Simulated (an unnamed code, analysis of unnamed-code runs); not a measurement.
# A hop of H in MgH2 (P4_2/mnm), charge 0, part 3 of 4

How high is the barrier when H changes place in MgH2 (P4_2/mnm)? The case: V_H hop (2.5 Å), charge 0, in a cell of 72 host atoms with 1 H taken out.

unnamed code; plane-wave PAW DFT, r2SCAN; nudged elastic band between two relaxed defect structures.

So far: Starting point; Relaxation of the start point, charge 0; Relaxation of the end point, charge 0.

## Step 4: Nudged elastic band, charge 0

5 movable images are laid between the ends on straight lines. Each image feels the true force across the path and a spring force along it. The highest image is set to climb to the top of the path.

This step: plane-wave PAW DFT, r2SCAN; nudged elastic band between two relaxed defect structures.

The input, q0_M1.neb/input.yaml:

```yaml
crystal:
  lattice:
    - [8.97000988, 0.0, 0.0]
    - [0.0, 8.97000988, 0.0]
    - [0.0, 0.0, 8.98962369]
  atoms:
    - { symbol: Mg, position: [0.24943758, 0.24964662, 0.16641253] }
    - { symbol: Mg, position: [0.0003199, -0.00042605, 0.00032976] }
    - { symbol: H, position: [0.34773207, 0.34710835, 3.403e-05] }
    - { symbol: H, position: [0.40233855, 0.09774784, 0.1668134] }
    - { symbol: H, position: [0.15214899, 0.15221551, 9.62e-05] }
    - { symbol: H, position: [0.0972446, 0.40257909, 0.16673517] }
    - { symbol: Mg, position: [0.25007139, 0.25172966, 0.49998332] }
    - { symbol: Mg, position: [0.0002375, 4.777e-05, 0.33387691] }
    - { symbol: H, position: [0.34678202, 0.34841679, 0.33255193] }
    - { symbol: H, position: [0.40229254, 0.0986109, 0.50001225] }
    - { symbol: H, position: [0.15204314, 0.15294483, 0.33370586] }
    - { symbol: H, position: [0.0959522, 0.40194593, 0.50007502] }
    - { symbol: Mg, position: [0.24934726, 0.24975606, 0.83364521] }
    - { symbol: Mg, position: [0.00019532, 8.325e-05, 0.66688815] }
    - { symbol: H, position: [0.34675736, 0.34837404, 0.66750017] }
    - { symbol: H, position: [0.40212647, 0.09769309, 0.83354448] }
    - { symbol: H, position: [0.15225191, 0.15278614, 0.66639179] }
    - { symbol: H, position: [0.09716946, 0.40257494, 0.83340267] }
    - { symbol: Mg, position: [0.25080409, 0.74985722, 0.16685599] }
    - { symbol: Mg, position: [0.00021616, 0.50052887, 7.184e-05] }
    - { symbol: H, position: [0.3472391, 0.84828936, 9.713e-05] }
    - { symbol: H, position: [0.40277601, 0.59751822, 0.16549386] }
    - { symbol: H, position: [0.15221676, 0.65296907, 8.878e-05] }
    - { symbol: H, position: [0.09789241, 0.90216585, 0.16735265] }
    - { symbol: Mg, position: [0.25054478, 0.75021809, 0.5000739] }
    - { symbol: Mg, position: [-0.00016634, 0.50032545, 0.33339909] }
    - { symbol: H, position: [0.34858823, 0.84730862, 0.33375152] }
    - { symbol: H, position: [0.15335078, 0.65185005, 0.33381911] }
    - { symbol: H, position: [0.09797891, 0.90222765, 0.50032856] }
    - { symbol: Mg, position: [0.25069089, 0.74984607, 0.83328913] }
    - { symbol: Mg, position: [-0.00032326, 0.50037044, 0.66670046] }
    - { symbol: H, position: [0.34829805, 0.84743133, 0.6664851] }
    - { symbol: H, position: [0.40290435, 0.59781177, 0.83472821] }
    - { symbol: H, position: [0.15334079, 0.65178633, 0.66639171] }
    - { symbol: H, position: [0.09788144, 0.90224706, 0.83322233] }
    - { symbol: Mg, position: [0.75093689, 0.24992353, 0.16677615] }
    - { symbol: Mg, position: [0.49994912, 0.00040369, 0.00014709] }
    - { symbol: H, position: [0.84776406, 0.34776757, 0.00027917] }
    - { symbol: H, position: [0.90306967, 0.0976466, 0.16685413] }
    - { symbol: H, position: [0.65287757, 0.15254394, 0.00033066] }
    - { symbol: H, position: [0.59801902, 0.40229801, 0.16667076] }
    - { symbol: Mg, position: [0.75028902, 0.25024755, 0.50036721] }
    - { symbol: Mg, position: [0.50044694, 0.00090995, 0.3333688] }
    - { symbol: H, position: [0.84725146, 0.34801249, 0.33356591] }
    - { symbol: H, position: [0.90248156, 0.09791482, 0.50038505] }
    - { symbol: H, position: [0.6528497, 0.15302373, 0.33340224] }
    - { symbol: H, position: [0.59560314, 0.40409918, 0.50014949] }
    - { symbol: Mg, position: [0.75060611, 0.24999219, 0.8338973] }
    - { symbol: Mg, position: [0.50005345, 0.00089219, 0.66692054] }
    - { symbol: H, position: [0.84705297, 0.34808575, 0.66718728] }
    - { symbol: H, position: [0.90271843, 0.09746342, 0.83381979] }
    - { symbol: H, position: [0.65246918, 0.15320214, 0.66727924] }
    - { symbol: H, position: [0.59789423, 0.40248311, 0.83372348] }
    - { symbol: Mg, position: [0.75041464, 0.75065138, 0.16682013] }
    - { symbol: Mg, position: [0.50051247, 0.49986202, 0.00013222] }
    - { symbol: H, position: [0.84779985, 0.84790931, 0.0003037] }
    - { symbol: H, position: [0.90254694, 0.59801054, 0.16688139] }
    - { symbol: H, position: [0.65341959, 0.65232254, 0.00027729] }
    - { symbol: H, position: [0.59742576, 0.90279678, 0.16671383] }
    - { symbol: Mg, position: [0.74823779, 0.75038788, 0.50031845] }
    - { symbol: Mg, position: [0.50003, 0.50002816, 0.33163386] }
    - { symbol: H, position: [0.84691817, 0.84848986, 0.33404736] }
    - { symbol: H, position: [0.90174613, 0.59820917, 0.50000975] }
    - { symbol: H, position: [0.6514485, 0.65355436, 0.33299473] }
    - { symbol: H, position: [0.59809093, 0.90451128, 0.50023853] }
    - { symbol: Mg, position: [0.75035484, 0.75061006, 0.83381093] }
    - { symbol: Mg, position: [0.49987655, 0.50011789, 0.66855363] }
    - { symbol: H, position: [0.8472987, 0.84810492, 0.66659626] }
    - { symbol: H, position: [0.90251016, 0.59789229, 0.83342479] }
    - { symbol: H, position: [0.65154917, 0.6534707, 0.66754801] }
    - { symbol: H, position: [0.5974363, 0.90282954, 0.83349206] }
basis:
  ecutwfc: 500
  xc_grid: 2
hamiltonian:
  xc: r2scan
kpoints:
  mp_grid: { grid: [1, 1, 1] }
magnetization:
  spin_polarized: true
  initial_magnetization: 1
  spin_locking: { lock_magnetization: hard }
scf:
  occupations: { method: fixed }
  max_iter: 100
output:
  forces: true
neb:
  images: 5
  f_tol: 0.05
  climbing: true
  initial_path: linear
  max_iterations: 45
  order_check: true
  final_atoms:
    - { symbol: Mg, position: [0.24958685, 0.24974131, 0.1666515] }
    - { symbol: Mg, position: [-0.00039616, 0.00065952, 0.00024208] }
[... 4 atom lines left out ...]
    - { symbol: Mg, position: [0.25155742, 0.25012931, 0.50011788] }
[... 1 atom line left out ...]
    - { symbol: H, position: [0.34839276, 0.34692091, 0.33285783] }
[... 5 atom lines left out ...]
    - { symbol: H, position: [0.34839694, 0.34689957, 0.66738429] }
[... 9 atom lines left out ...]
    - { symbol: Mg, position: [0.24996915, 0.75034027, 0.50013378] }
[... 15 atom lines left out ...]
    - { symbol: H, position: [0.59744066, 0.40281178, 0.16568593] }
    - { symbol: Mg, position: [0.74995978, 0.25031208, 0.50025214] }
[... 4 atom lines left out ...]
    - { symbol: H, position: [0.40424039, 0.59599417, 0.50015028] }
[... 12 atom lines left out ...]
    - { symbol: Mg, position: [0.75007094, 0.74877295, 0.50022844] }
    - { symbol: Mg, position: [0.49996238, 0.50021987, 0.33179816] }
[... 2 atom lines left out ...]
    - { symbol: H, position: [0.65330834, 0.65178248, 0.3330284] }
[... 2 atom lines left out ...]
    - { symbol: Mg, position: [0.4999868, 0.50023787, 0.66855449] }
[... 2 atom lines left out ...]
    - { symbol: H, position: [0.65337152, 0.65181602, 0.66746855] }
    - { symbol: H, position: [0.5976386, 0.90259463, 0.83346947] }
```

Command:

```
dft run input.yaml --threads 4 --pin off --max-ram 7536MiB --backend cpu --events-out ev --progress --plain --runs-dir out
```

Numbers of over 12 decimals in the logs are rounded to 6 here.

The program printed:

```text
[...]
Warning: neb: disabling space-group detection — the band's intermediate images generally break the endpoint symmetry, so no spatial operation reduces the k-mesh or symmetrises the density, except that a semilocal band can use its path's symmetry ahead of [...]
[...]
parallel-image band execution: 3 concurrent image workers
NEB image 0
Crystal: 71 atoms, lattice volume = 723.315 Å³
Basis set: ecut = 500 eV, 18333 PW (Γ), exchange–correlation on 144×144×144 points (8 copies of the dense FFT grid, shifted against one another)
Bands: 215, of which v1, the nominal top of the filled ones, is band 144 counted from 1 (143 counted from 0)
Symmetry: 1 space group operations
k-points: 1
[...]
Starting moments: Σ|m| = 1 μB on 71 of 71 sites
[...]
SCF iter   1: F=—  HF=-47006.158050 eV  |F-HF|=—  |Δ(HF+E_count)|=         —  Δρ=4.05e-2 (↑4.02e-2 ↓4.05e-2)  dr2=4.27e1  dr2_τ=6.54e-2  dr2_m=4.93e-2  M=1.000 μB ∫|m|=1.040 μB  β_m=1.20  ethr=3.10e-3  ⟨swp⟩=5.0  Hψ=1166  notcnv=0  defer=130
[...]
SCF iter  13: F=-46999.836916 eV  HF=-46999.836916 eV  |F-HF|=1.04e-8  |Δ(HF+E_count)|=   4.94e-8  Δρ=5.77e-7 (↑5.77e-7 ↓5.77e-7)  dr2=3.58e-9  dr2_τ=1.80e-10  dr2_m=1.68e-10  M=1.000 μB ∫|m|=1.090 μB  ethr=1.65e-11  ⟨swp⟩=1.0  Hψ=1025  notcnv=0
SCF 1 converged in 13 iterations: F = -46999.836916 eV  dr2 = 3.58e-9
[...]
NSCF: frozen V_eff on 1 k-points
NEB image 6
SCF iter   1: F=—  HF=-47006.158576 eV  |F-HF|=—  |Δ(HF+E_count)|=         —  Δρ=4.05e-2 (↑4.02e-2 ↓4.05e-2)  dr2=4.27e1  dr2_τ=6.54e-2  dr2_m=4.93e-2  M=1.000 μB ∫|m|=1.040 μB  β_m=1.20  ethr=3.10e-3  ⟨swp⟩=5.0  Hψ=1166  notcnv=0  defer=130
[...]
SCF iter  13: F=-46999.837184 eV  HF=-46999.837184 eV  |F-HF|=1.17e-8  |Δ(HF+E_count)|=   5.57e-8  Δρ=6.24e-7 (↑6.11e-7 ↓6.24e-7)  dr2=4.57e-9  dr2_τ=1.93e-10  dr2_m=2.08e-10  M=1.000 μB ∫|m|=1.090 μB  ethr=1.72e-11  ⟨swp⟩=1.0  Hψ=1025  notcnv=0
SCF 2 converged in 13 iterations: F = -46999.837184 eV  dr2 = 4.57e-9
[...]
NEB end point (image 0): max|allowed force component| = 1.037e-2 eV/Å (the criterion of neb.relax_end_points is 1.000e-2)
NEB end point (image 6): max|allowed force component| = 3.975e-3 eV/Å (the criterion of neb.relax_end_points is 1.000e-2)
NEB image 1
SCF iter   1: F=—  HF=-47005.922673 eV  |F-HF|=—  |Δ(HF+E_count)|=         —  Δρ=4.07e-2 (↑4.03e-2 ↓4.07e-2)  dr2=4.30e1  dr2_τ=6.64e-2  dr2_m=4.61e-2  M=1.000 μB ∫|m|=1.039 μB  β_m=1.20  ethr=3.10e-3  ⟨swp⟩=5.0  Hψ=1166  notcnv=0  defer=130
[...]
SCF iter  13: F=-46999.471230 eV  HF=-46999.471230 eV  |F-HF|=1.07e-8  |Δ(HF+E_count)|=   6.38e-8  Δρ=5.57e-7 (↑5.53e-7 ↓5.57e-7)  dr2=3.04e-9  dr2_τ=1.73e-10  dr2_m=1.67e-10  M=1.000 μB ∫|m|=1.091 μB  ethr=1.26e-11  ⟨swp⟩=1.5  Hψ=849  notcnv=0
SCF 3 converged in 13 iterations: F = -46999.471230 eV  dr2 = 3.04e-9
NEB image 2
SCF iter   1: F=—  HF=-47005.399058 eV  |F-HF|=—  |Δ(HF+E_count)|=         —  Δρ=4.09e-2 (↑4.05e-2 ↓4.09e-2)  dr2=4.34e1  dr2_τ=6.84e-2  dr2_m=4.05e-2  M=1.000 μB ∫|m|=1.038 μB  β_m=1.20  ethr=3.10e-3  ⟨swp⟩=5.0  Hψ=1166  notcnv=0  defer=130
[...]
SCF iter  14: F=-46998.665716 eV  HF=-46998.665716 eV  |F-HF|=1.87e-9  |Δ(HF+E_count)|=   1.24e-8  Δρ=3.05e-7 (↑2.75e-7 ↓3.05e-7)  dr2=1.16e-9  dr2_τ=3.50e-11  dr2_m=1.04e-10  M=1.000 μB ∫|m|=1.114 μB  ethr=4.12e-12  ⟨swp⟩=1.0  Hψ=901  notcnv=0
SCF 4 converged in 14 iterations: F = -46998.665716 eV  dr2 = 1.16e-9
NEB image 3
SCF iter   1: F=—  HF=-47005.091672 eV  |F-HF|=—  |Δ(HF+E_count)|=         —  Δρ=4.10e-2 (↑4.06e-2 ↓4.10e-2)  dr2=4.37e1  dr2_τ=6.96e-2  dr2_m=3.43e-2  M=1.000 μB ∫|m|=1.042 μB  β_m=1.20  ethr=3.10e-3  ⟨swp⟩=4.0  Hψ=1164  notcnv=0  defer=132
[...]
SCF iter  14: F=-46998.185578 eV  HF=-46998.185578 eV  |F-HF|=1.80e-9  |Δ(HF+E_count)|=   5.49e-9  Δρ=3.19e-7 (↑3.19e-7 ↓2.98e-7)  dr2=1.95e-9  dr2_τ=5.45e-11  dr2_m=3.57e-11  M=1.000 μB ∫|m|=1.146 μB  ethr=1.00e-12  ⟨swp⟩=1.0  Hψ=974  notcnv=0
SCF 5 converged in 14 iterations: F = -46998.185578 eV  dr2 = 1.95e-9
NEB image 4
SCF iter   1: F=—  HF=-47005.397673 eV  |F-HF|=—  |Δ(HF+E_count)|=         —  Δρ=4.09e-2 (↑4.05e-2 ↓4.09e-2)  dr2=4.34e1  dr2_τ=6.84e-2  dr2_m=4.04e-2  M=1.000 μB ∫|m|=1.038 μB  β_m=1.20  ethr=3.10e-3  ⟨swp⟩=5.0  Hψ=1166  notcnv=0  defer=130
[...]
SCF iter  14: F=-46998.663586 eV  HF=-46998.663586 eV  |F-HF|=2.78e-9  |Δ(HF+E_count)|=   2.31e-8  Δρ=3.87e-7 (↑3.87e-7 ↓3.83e-7)  dr2=2.02e-9  dr2_τ=5.81e-11  dr2_m=1.37e-10  M=1.000 μB ∫|m|=1.114 μB  ethr=8.71e-12  ⟨swp⟩=1.0  Hψ=974  notcnv=0
SCF 6 converged in 14 iterations: F = -46998.663586 eV  dr2 = 2.02e-9
NEB image 5
SCF iter   1: F=—  HF=-47005.921979 eV  |F-HF|=—  |Δ(HF+E_count)|=         —  Δρ=4.07e-2 (↑4.03e-2 ↓4.07e-2)  dr2=4.30e1  dr2_τ=6.64e-2  dr2_m=4.61e-2  M=1.000 μB ∫|m|=1.039 μB  β_m=1.20  ethr=3.10e-3  ⟨swp⟩=5.0  Hψ=1166  notcnv=0  defer=130
[...]
SCF iter  13: F=-46999.469813 eV  HF=-46999.469813 eV  |F-HF|=1.19e-8  |Δ(HF+E_count)|=   5.93e-8  Δρ=5.99e-7 (↑5.94e-7 ↓5.99e-7)  dr2=3.85e-9  dr2_τ=1.94e-10  dr2_m=1.97e-10  M=1.000 μB ∫|m|=1.091 μB  ethr=1.34e-11  ⟨swp⟩=2.0  Hψ=849  notcnv=0
SCF 7 converged in 13 iterations: F = -46999.469813 eV  dr2 = 3.85e-9
NEB iter   1: max|band force component| = 2.670e0 eV/Å  barrier→ = 1.6513 eV  barrier← = 1.6516 eV  Δτ_max = 0.1165 Å  (94 SCF iters)
  M     (μB):  +1.0000  +1.0000  +1.0000  +1.0000  +1.0000  +1.0000  +1.0000
  M_abs (μB):   1.0894   1.0905   1.1130   1.1453   1.1131   1.0905   1.0893
NEB image 1
[...]
Starting moments: Σ|m| = 1 μB on 71 of 71 sites; this step starts from the density that it was given
[...]
SCF iter  11: F=-46999.581200 eV  HF=-46999.581200 eV  |F-HF|=9.46e-10  |Δ(HF+E_count)|=   1.09e-8  Δρ=3.36e-7 (↑3.36e-7 ↓2.90e-7)  dr2=1.31e-9  dr2_τ=1.40e-11  dr2_m=1.03e-10  M=1.000 μB ∫|m|=1.090 μB  ethr=7.15e-12  ⟨swp⟩=1.0  Hψ=981  notcnv=0
SCF 8 converged in 11 iterations: F = -46999.581200 eV  dr2 = 1.31e-9
NEB image 2
[...]
SCF iter  10: F=-46998.985138 eV  HF=-46998.985138 eV  |F-HF|=2.22e-8  |Δ(HF+E_count)|=   1.09e-7  Δρ=1.59e-6 (↑1.51e-6 ↓1.59e-6)  dr2=4.11e-8  dr2_τ=2.14e-10  dr2_m=2.02e-10  M=1.000 μB ∫|m|=1.102 μB  ethr=3.48e-11  ⟨swp⟩=4.0  Hψ=1000  notcnv=0
SCF 9 converged in 10 iterations: F = -46998.985138 eV  dr2 = 4.11e-8
NEB image 3
[...]
SCF 49 converged in 2 iterations: F = -46998.601110 eV  dr2 = 3.73e-9
[...]
the band table was solved once a step of the walk had ended and its energy, with any forces and stress, was formed, with the checks that follow a solve (1414 applications of the Hamiltonian). They found nothing against the state; [...]
SCF converged after 2 iterations
[...]
Magnetization: 1.0000 μB (144.0000 up, 143.0000 down)
Absolute magnetization: 1.1510 μB (∫|ρ↑−ρ↓|, with the PAW one-centre terms)
[...]
Per-site moments (μB) at R_I (Å): [(-2.5339511249632546e-5, 0.788232), (0.00102092, 0.792526), (8.775217842568014e-5, 0.801630), [... 68 left out ...]
Free energy (F): -46998.601110 eV
[...]
Internal energy: -46998.601110 eV  (E = F + TS)
E sigma→0 (E₀):  -46998.601110 eV
Fermi energy:    5.142245 (↑ 5.142245, ↓ 1.462350) eV
[...]
--- Forces (eV/Å), atoms counted from 1 ---
  atom   1  Mg    -0.00371665    -0.00358788    -0.00323081
  atom   2  Mg    -0.00000365     0.00073902    -0.00024434
  [... 4 atoms left out ...]
  atom   7  Mg    -0.00137799    -0.00062744    -0.00035977
  [... 1 atom left out ...]
  atom   9  H      0.00262370     0.00256218     0.01104011
  [... 5 atoms left out ...]
  atom  15  H      0.00245092     0.00220735    -0.01063042
  [... 9 atoms left out ...]
  atom  25  Mg     0.01780861    -0.01765519    -0.00045158
  [... 21 atoms left out ...]
  atom  47  H      0.00074423    -0.00038049    -0.00000060
  [... 12 atoms left out ...]
  atom  60  Mg     0.00077193     0.00009265     0.00035008
  atom  61  Mg    -0.00004628     0.00048802     0.00308469
  [... 2 atoms left out ...]
  atom  64  H     -0.00312144    -0.00301063     0.01137817
  [... 2 atoms left out ...]
  atom  67  Mg    -0.00019500     0.00071797    -0.00306179
  [... 2 atoms left out ...]
  atom  70  H     -0.00332636    -0.00332840    -0.01180310
  [... 1 atom left out ...]
  max |Σ_I F_I| component: 3.63e-3 eV/Å
--- Band table (eV) ---
[...]
this run last wrote the band of iteration 5 to <dir>
--- NEB band (7 images, 5 band iterations, 482 SCF iterations, 48 more in tests of the images' electronic states and relaxations of end points) ---
  forward barrier  = 1.235806 eV
  backward barrier = 1.236074 eV
  climbing image's point = a first-order saddle point (lowest curvatures found: -5.57 and 0.22 eV/Å²)
  energies are F+E_penalty+E_count in eV, relative to image 0
  image     s (Å)  Δ vs image 0  max|band force component| (eV/Å)     M (μB)  M_abs (μB)
      0    0.0000      0.000000                                 —    +1.0000      1.0894
      1    0.4369      0.240585                          1.537e-2    +1.0000      1.0900
      2    0.8741      0.822166                          3.083e-2    +1.0000      1.1047
  *   3    1.3116      1.235806                          2.325e-2    +1.0000      1.1510
      4    1.7486      0.822969                          3.184e-2    +1.0000      1.1048
      5    2.1855      0.241444                          1.564e-2    +1.0000      1.0901
      6    2.6221     -0.000268                                 —    +1.0000      1.0893
  saddle-point geometry (image 3):
  cell:  # Å, volume = 723.3148 Å³
    - [8.97000988, 0.0, 0.0]
    - [0.0, 8.97000988, 0.0]
    - [0.0, 0.0, 8.98962369]
  atoms:
    - { symbol: Mg, position: [0.248150, 0.248314, 0.166559] }
    - { symbol: Mg, position: [6.335004139051984e-5, 0.000246, 0.000198] }
    - { symbol: H, position: [0.346851, 0.347028, 0.000186] }
    - { symbol: H, position: [0.402078, 0.097024, 0.166795] }
    - { symbol: H, position: [0.151555, 0.151708, 0.000178] }
    - { symbol: H, position: [0.096822, 0.402221, 0.166784] }
    - { symbol: Mg, position: [0.254505, 0.254688, 0.500186] }
    - { symbol: Mg, position: [6.661648337914765e-5, 0.000221, 0.333609] }
    - { symbol: H, position: [0.346979, 0.347188, 0.326950] }
    - { symbol: H, position: [0.400431, 0.095668, 0.500191] }
    - { symbol: H, position: [0.152392, 0.152526, 0.335296] }
    - { symbol: H, position: [0.095411, 0.400586, 0.500180] }
    - { symbol: Mg, position: [0.248159, 0.248303, 0.833801] }
    - { symbol: Mg, position: [5.926474638540759e-5, 0.000219, 0.666773] }
    - { symbol: H, position: [0.346982, 0.347189, 0.673408] }
    - { symbol: H, position: [0.402079, 0.096991, 0.833579] }
    - { symbol: H, position: [0.152389, 0.152508, 0.665057] }
    - { symbol: H, position: [0.096847, 0.402211, 0.833587] }
    - { symbol: Mg, position: [0.248530, 0.751750, 0.166069] }
    - { symbol: Mg, position: [4.109881225885212e-5, 0.500215, 0.000180] }
    - { symbol: H, position: [0.345064, 0.850113, 0.000169] }
    - { symbol: H, position: [0.400693, 0.599666, 0.159645] }
    - { symbol: H, position: [0.150186, 0.655214, 0.000185] }
    - { symbol: H, position: [0.097258, 0.903033, 0.166995] }
    - { symbol: Mg, position: [0.247765, 0.752528, 0.500193] }
    - { symbol: Mg, position: [6.125499487974805e-5, 0.500239, 0.333254] }
    - { symbol: H, position: [0.348958, 0.845843, 0.332925] }
    - { symbol: H, position: [0.154485, 0.651315, 0.332929] }
    - { symbol: H, position: [0.097566, 0.902717, 0.500203] }
    - { symbol: Mg, position: [0.248529, 0.751745, 0.834296] }
    - { symbol: Mg, position: [6.813568179999108e-5, 0.500218, 0.667123] }
    - { symbol: H, position: [0.348991, 0.845828, 0.667445] }
    - { symbol: H, position: [0.400656, 0.599628, 0.840729] }
    - { symbol: H, position: [0.154462, 0.651305, 0.667427] }
    - { symbol: H, position: [0.097240, 0.903034, 0.833395] }
    - { symbol: Mg, position: [0.751555, 0.248720, 0.166101] }
    - { symbol: Mg, position: [0.500067, 0.000224, 0.000193] }
    - { symbol: H, position: [0.849899, 0.345215, 0.000202] }
    - { symbol: H, position: [0.902844, 0.097434, 0.167014] }
    - { symbol: H, position: [0.655082, 0.150377, 0.000196] }
    - { symbol: H, position: [0.599451, 0.400847, 0.159641] }
    - { symbol: Mg, position: [0.752384, 0.247907, 0.500182] }
    - { symbol: Mg, position: [0.500033, 0.000229, 0.333274] }
    - { symbol: H, position: [0.845650, 0.349198, 0.332955] }
    - { symbol: H, position: [0.902565, 0.097733, 0.500184] }
    - { symbol: H, position: [0.651079, 0.154669, 0.332962] }
    - { symbol: H, position: [0.500027, 0.500209, 0.500188] }
    - { symbol: Mg, position: [0.751565, 0.248723, 0.834289] }
    - { symbol: Mg, position: [0.500055, 0.000225, 0.667094] }
    - { symbol: H, position: [0.845618, 0.349193, 0.667423] }
    - { symbol: H, position: [0.902868, 0.097455, 0.833382] }
    - { symbol: H, position: [0.651130, 0.154657, 0.667422] }
    - { symbol: H, position: [0.599450, 0.400844, 0.840725] }
    - { symbol: Mg, position: [0.751984, 0.752151, 0.166543] }
    - { symbol: Mg, position: [0.500035, 0.500232, 0.000189] }
    - { symbol: H, position: [0.848606, 0.848795, 0.000191] }
    - { symbol: H, position: [0.903283, 0.598228, 0.166773] }
    - { symbol: H, position: [0.653239, 0.653392, 0.000194] }
    - { symbol: H, position: [0.598062, 0.903466, 0.166824] }
    - { symbol: Mg, position: [0.745636, 0.745792, 0.500189] }
    - { symbol: Mg, position: [0.500065, 0.500242, 0.313783] }
    - { symbol: H, position: [0.847744, 0.847895, 0.335293] }
    - { symbol: H, position: [0.904675, 0.599849, 0.500197] }
    - { symbol: H, position: [0.653150, 0.653295, 0.326952] }
    - { symbol: H, position: [0.599719, 0.904838, 0.500171] }
    - { symbol: Mg, position: [0.751983, 0.752151, 0.833846] }
    - { symbol: Mg, position: [0.500073, 0.500240, 0.686591] }
    - { symbol: H, position: [0.847711, 0.847919, 0.665095] }
    - { symbol: H, position: [0.903281, 0.598257, 0.833576] }
    - { symbol: H, position: [0.653141, 0.653312, 0.673440] }
    - { symbol: H, position: [0.598035, 0.903457, 0.833558] }
```

Run time: 19 min. Hardware: 4 threads of Arm Neoverse V2, shared host; peak memory 4.2 GiB; 60 min of CPU time.

The path, image by image:

```csv
image,path (Å),energy (eV),"H47: x, y, z (Å)"
0,0.000,0.0000,"5.343, 3.625, 4.496"
1,0.437,0.2406,"5.077, 3.895, 4.497"
2,0.874,0.8222,"4.779, 4.193, 4.497"
3,1.312,1.2358,"4.485, 4.487, 4.496"
4,1.749,0.8230,"4.192, 4.781, 4.497"
5,2.185,0.2414,"3.894, 5.079, 4.497"
6,2.622,-0.0003,"3.626, 5.346, 4.496"
```

Numbers from this step:

* free energy: -46998.6011 eV
* total moment: 1 μB
* integral of the absolute spin density: 1.151 μB
* spin contamination: 0.009027
* barrier forward: 1.236 eV
* barrier backward: 1.236 eV
* end less start: -2.68e-4 eV
* hop length: 2.431 Å

Track of the atom that was set to move:

```csv
image,x (Å),y (Å),z (Å),nearest neighbour,distance (Å)
0,5.343,3.625,4.496,Mg,1.942
1,5.077,3.895,4.497,Mg,1.825
2,4.779,4.193,4.497,Mg,1.713
3,4.485,4.487,4.496,Mg,1.676
4,4.192,4.781,4.497,Mg,1.713
5,3.894,5.079,4.496,Mg,1.825
6,3.626,5.346,4.496,Mg,1.941
```

The band met its tolerance of 0.05 eV/Å after 5 iterations, with image 3 on top (the start counts as 0). H47, which moves farthest between the ends, has 3 Mg at 1.94 Å nearest at the start and 2 Mg at 1.68 Å at the top.

(Continued in part 4 of 4.)

[Logs are printed without paths, hosts, clocks, repeated set-up lines and the standing remarks that a program may print on its own settings, such as how far it seeks lower states.]

[Hosts, paths, dates, database ids (printed as entryN), source tags and the programs' standing remarks are cut or masked in the printed files.]
